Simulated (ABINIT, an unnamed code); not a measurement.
# MgO (P6_3mc): G0W0 on several meshes in ABINIT, part 2 of 2

Aim: the GW shift of MgO (P6_3mc) against the k mesh.

ABINIT 10.8.3; PBEsol and many-body steps on it, plane waves. Known limits of the many-body steps: not at the basis limit; coarse k mesh.

So far. Step 4 (3×3×2): The gap on the mesh goes from 3.36 eV to 5.31 eV, a correction of +1.95 eV. Step 5 (Empty states on the mesh, 6×6×4 mesh, 79 bands): On this mesh the gap is 3.365 eV.

### Step 6. Screening, 6×6×4 mesh, 73 bands, screening to 141.5 eV

This step: RPA screening on PBEsol, plane waves, norm-conserving pseudopotentials.

run.abi

```
acell 3*1.0 Angstrom
rprim 
  3.307786986490 0.000000000027 0.000000000000
  -1.653893493269 2.864627560595 0.000000000000
  0.000000000000 0.000000000000 4.982881670000
ntypat 2
znucl 12 8
natom 4
typat 1 1 2 2
xred 
  0.333333333333 0.666666666667 0.002159740000
  0.666666666667 0.333333333333 0.502159740000
  0.333333333333 0.666666666667 0.402440260000
  0.666666666667 0.333333333333 0.902440260000
pp_dirpath "pseudos"
pseudos "Mg.upf, O.upf"
ecut 38
ngkpt 6 6 4
nshiftk 1
shiftk 0 0 0
kptopt 1
chksymbreak 0
istwfk *1
occopt 1
irdwfk 1
optdriver 3
nband 73
ecuteps 5.2
inclvkb 2
awtr 1
symchi 1
indata_prefix "in"
outdata_prefix "out"
tmpdata_prefix "tmp"
```

The run is started by

```console
> OMP_NUM_THREADS=1 mpirun -n 4 abinit run.abi > log
```

Numbers of over 12 decimals in the logs are rounded to 6 here.

The program printed:

```text
.Version 10.8.3 of ABINIT. v10.8.2 released Aug 2026.

 Symmetries : space group P6_3 m c (#186); Bravais hP (primitive hexag.)
[... echo of the input left out ...]
== DATASET  1 ==================================================================
-   mpi_nproc: 4, omp_nthreads: 1 (-1 if OMP is not activated)

--- !DatasetInfo
iteration_state: {dtset: 1, }
dimensions: {natom: 4, nkpt: 21, mband: 73, nsppol: 1, nspinor: 1, nspden: 1, mpw: 3588, }
cutoff_energies: {ecut:  38.0, pawecutdg:  -1.0, }
electrons: {nelect:   3.20000000E+01, charge:   0.00000000E+00, occopt:   1.00000000E+00, tsmear:   1.00000000E-02, }

 SCREENING: Calculation of the susceptibility and dielectric matrices

 Based on a program developped by R.W. Godby, V. Olevano, G. Onida, and L. Reining.
 Incorporated in ABINIT by V. Olevano, G.-M. Rignanese, and M. Torrent.
.Using double precision arithmetic ; gwpc =  8

[... cell and pseudopotentials left out ...]
--------------------------------------------------------------------------------

 ==== K-mesh for the wavefunctions ====
 Number of points in the irreducible wedge :    21
[... list of points left out ...]
 Together with 12 symmetry operations and time-reversal symmetry
 yields   144 points in the full Brillouin Zone.

 ==== Q-mesh for the screening function ====
 Number of points in the irreducible wedge :    21
[... list of points left out ...]
 Together with 12 symmetry operations and time-reversal symmetry
 yields   144 points in the full Brillouin Zone.

 setmesh: FFT mesh size selected  =    24x   24x   36
          total number of points  =        20736

 vcoul_init : cutoff-mode = AUXILIARY_FUNCTION
 q-points for optical limit:   1
     1)      0.000010    0.000020    0.000030

- screening: taking advantage of time-reversal symmetry
- Maximum band index for partially occupied states nbvw = 16
- Remaining bands to be divided among processors   nbcw = 57
- Number of bands treated by each node ~14

 Number of electrons calculated from density =   32.0000; Expected =   32.0000
 average of density, n =  0.100431
 r_s =    1.3346
 omega_plasma =   30.5696 [eV]

 calculating chi0 at frequencies [eV] :
  1    0.000000E+00    0.000000E+00
  2    0.000000E+00    3.056956E+01

--------------------------------------------------------------------------------
  q-point number  1        q = ( 0.000000, 0.000000, 0.000000) [r.l.u.]
--------------------------------------------------------------------------------
[... chi0 elements left out ...]
 For q-point:  0.000010 0.000020 0.000030
  dielectric constant =   2.8830
  dielectric constant without local fields =   3.1115

  Average fulfillment of the sum rule on Im[epsilon] for q-point    1 :     42.37  [%]
[... wings left out ...]
  q-point number  2        q = ( 0.166667, 0.000000, 0.000000) [r.l.u.]
--------------------------------------------------------------------------------
[... chi0 elements left out ...]
  Average fulfillment of the sum rule on Im[epsilon] for q-point    2 :     54.51  [%]

 [... 19 further q-points ...]
```

This step gave:

- ε∞ with local fields, on this mesh, along the program's q direction: 2.883
- the same without local fields: 3.111
- plasma frequency: 30.57 eV
- plane waves in the screening matrix: 183

### Step 7. 6×6×4

This step: G0W0 on PBEsol, plane waves, norm-conserving pseudopotentials.

Edit run.abi of step 6 so:

```diff
@@ -25,8 +25,15 @@
 irdwfk 1
-optdriver 3
+optdriver 4
 nband 73
+gwcalctyp 0
+ecutsigx 38
+symsigma 1
+nkptgw 1
+kptgw 
+  0.0000000000 0.0000000000 0.0000000000
+bdgw 
+  14 18
 ecuteps 5.2
-inclvkb 2
-awtr 1
-symchi 1
+irdscr 1
+ppmodel 1
 indata_prefix "in"
```

The program printed:

```text
.Version 10.8.3 of ABINIT. v10.8.2 released Aug 2026.

 Symmetries : space group P6_3 m c (#186); Bravais hP (primitive hexag.)
[... echo of the input left out ...]
== DATASET  1 ==================================================================
-   mpi_nproc: 4, omp_nthreads: 1 (-1 if OMP is not activated)

--- !DatasetInfo
iteration_state: {dtset: 1, }
dimensions: {natom: 4, nkpt: 21, mband: 73, nsppol: 1, nspinor: 1, nspden: 1, mpw: 3588, }
cutoff_energies: {ecut:  38.0, pawecutdg:  -1.0, }
electrons: {nelect:   3.20000000E+01, charge:   0.00000000E+00, occopt:   1.00000000E+00, tsmear:   1.00000000E-02, }

 SIGMA: Calculation of the GW corrections

 Based on a program developped by R.W. Godby, V. Olevano, G. Onida, and L. Reining.
 Incorporated in ABINIT by V. Olevano, G.-M. Rignanese, and M. Torrent.
.Using double precision arithmetic ; gwpc =  8

[... cell and pseudopotentials left out ...]
--------------------------------------------------------------------------------

 ==== K-mesh for the wavefunctions ====
 Number of points in the irreducible wedge :    21
[... list of points left out ...]
 Together with 12 symmetry operations and time-reversal symmetry
 yields   144 points in the full Brillouin Zone.

 ==== Q-mesh for screening function ====
 Number of points in the irreducible wedge :    21
[... list of points left out ...]
 Together with 12 symmetry operations and time-reversal symmetry
 yields   144 points in the full Brillouin Zone.

 vcoul_init : cutoff-mode = AUXILIARY_FUNCTION
 q-points for optical limit:   1
     1)      0.000010    0.000020    0.000030
 setmesh: FFT mesh size selected  =    32x   32x   54
          total number of points  =        55296

 Number of electrons calculated from density =   32.0000; Expected =   32.0000
[...]
number of q-points in IBZ                          21
 number of symmetry operations                      12
 number of k-points in BZ                          144
 number of q-points in BZ                          144
 number of frequencies for dSigma/dE                 9
 frequency step for dSigma/dE [eV]                0.25
 number of omega for Sigma on real axis              0
 max omega for Sigma on real axis  [eV]           0.00
 zcut for avoiding poles [eV]                     0.10

 EPSILON^-1 parameters (SCR file):
 dimension of the eps^-1 matrix on file            183
 dimension of the eps^-1 matrix used               183
 number of plane-waves for wavefunctions          3549
 number of bands                                    73
 number of q-points in IBZ                          21
 number of frequencies                               2
 number of real frequencies                          1
 number of imag frequencies                          1

 matrix elements of self-energy operator (all in [eV])

 Perturbative Calculation

--- !SelfEnergy_ee
iteration_state: {dtset: 1, }
kpoint     : [   0.000,    0.000,    0.000, ]
spin       : 1
KS_gap     :    3.365
QP_gap     :    5.383
Delta_QP_KS:    2.018
data: !SigmaeeData |
     Band     E0 <VxcDFT>   SigX SigC(E0)      Z dSigC/dE  Sig(E)    E-E0       E
       14   1.814 -19.083 -24.877   4.368   0.790  -0.266 -20.209  -1.126   0.688
       15   1.814 -19.083 -24.877   4.368   0.790  -0.266 -20.209  -1.126   0.688
       16   2.259 -19.445 -25.106   4.351   0.791  -0.265 -20.481  -1.036   1.222
       17   5.624 -10.891  -6.873  -2.869   0.855  -0.170  -9.909   0.982   6.605
       18  10.677 -10.767  -5.563  -3.576   0.853  -0.172  -9.378   1.389  12.067

== END DATASET(S) ==============================================================
================================================================================

 -outvars: echo values of variables after computation  --------
           etotal      0.0000000000E+00
            nband          73
             nkpt          21
          spgroup         186
 [... the other variables as echoed above ...]

 Calculation completed.
```

Numbers from this step:

- G0W0 gap on the points computed: 5.383 eV
- starting gap on the mesh: 3.365 eV
- k of the valence top: 0, 0, 0
- k of the conduction bottom: 0, 0, 0
- Z at the valence top: 0.791
- Z at the conduction bottom: 0.855
- least direct G0W0 gap on the computed points: 5.383 eV

Against G0W0 in ABINIT (3×3×2 mesh, 73 bands, screening to 141.5 eV, Godby-Needs plasmon pole), the gap moves by +0.070 eV.

### Step 8. Side by side

```
  run   mesh  bands  screening cutoff (eV)  DFT gap (eV)  gap on the mesh (eV)  direct (eV)  ε∞ used
3×3×2  3×3×2     73                  141.5         3.365                 5.313        5.313     3.15
6×6×4  6×6×4     73                  141.5         3.365                 5.383        5.383     2.88
```

### Step 9. What came out

| Item | Value |
| --- | --- |
| 3×3×2 | 5.313 eV |
| 6×6×4 | 5.383 eV |
| known limits | not at the basis limit; coarse k mesh |

What this shows: 6×6×4: +0.070 eV against 3×3×2. Bands and cutoff are finite, so the gap is not at the basis limit. The miss can reach some tenths of an eV and take either sign; the mesh is an error of its own. In the G0W0 runs levels were corrected at 1 k point alone, so a gap called «on the mesh» is the least over those, and an edge elsewhere would be missed. The 3×3×2 mesh is coarse for this cell, which bears on the long-range parts of exchange and screening.

[Paths, hosts, dates, memory and timing lines, banners, echoed tables and standing remarks are left out of the program output.]

[Logs are printed without paths, hosts, clocks, repeated set-up lines and the standing remarks that a program may print on its own settings, such as how far it seeks lower states.]

[Runs of the session that timed out or met a known fault of the program may be left out.]

[Hosts, paths, dates, database ids (printed as entryN), source tags and the programs' standing remarks are cut or masked in the printed files.]

[G0W0 gaps are taken among the corrected bands and points alone; a level outside them can change the order at an edge.]

[Where the unnamed code stands beside ABINIT at settings called matched, ABINIT's density can come from a denser mesh and the files from another edition; pairs whose starting gaps differed by over 0.03 eV were left out, so agreement reads better than it is.]
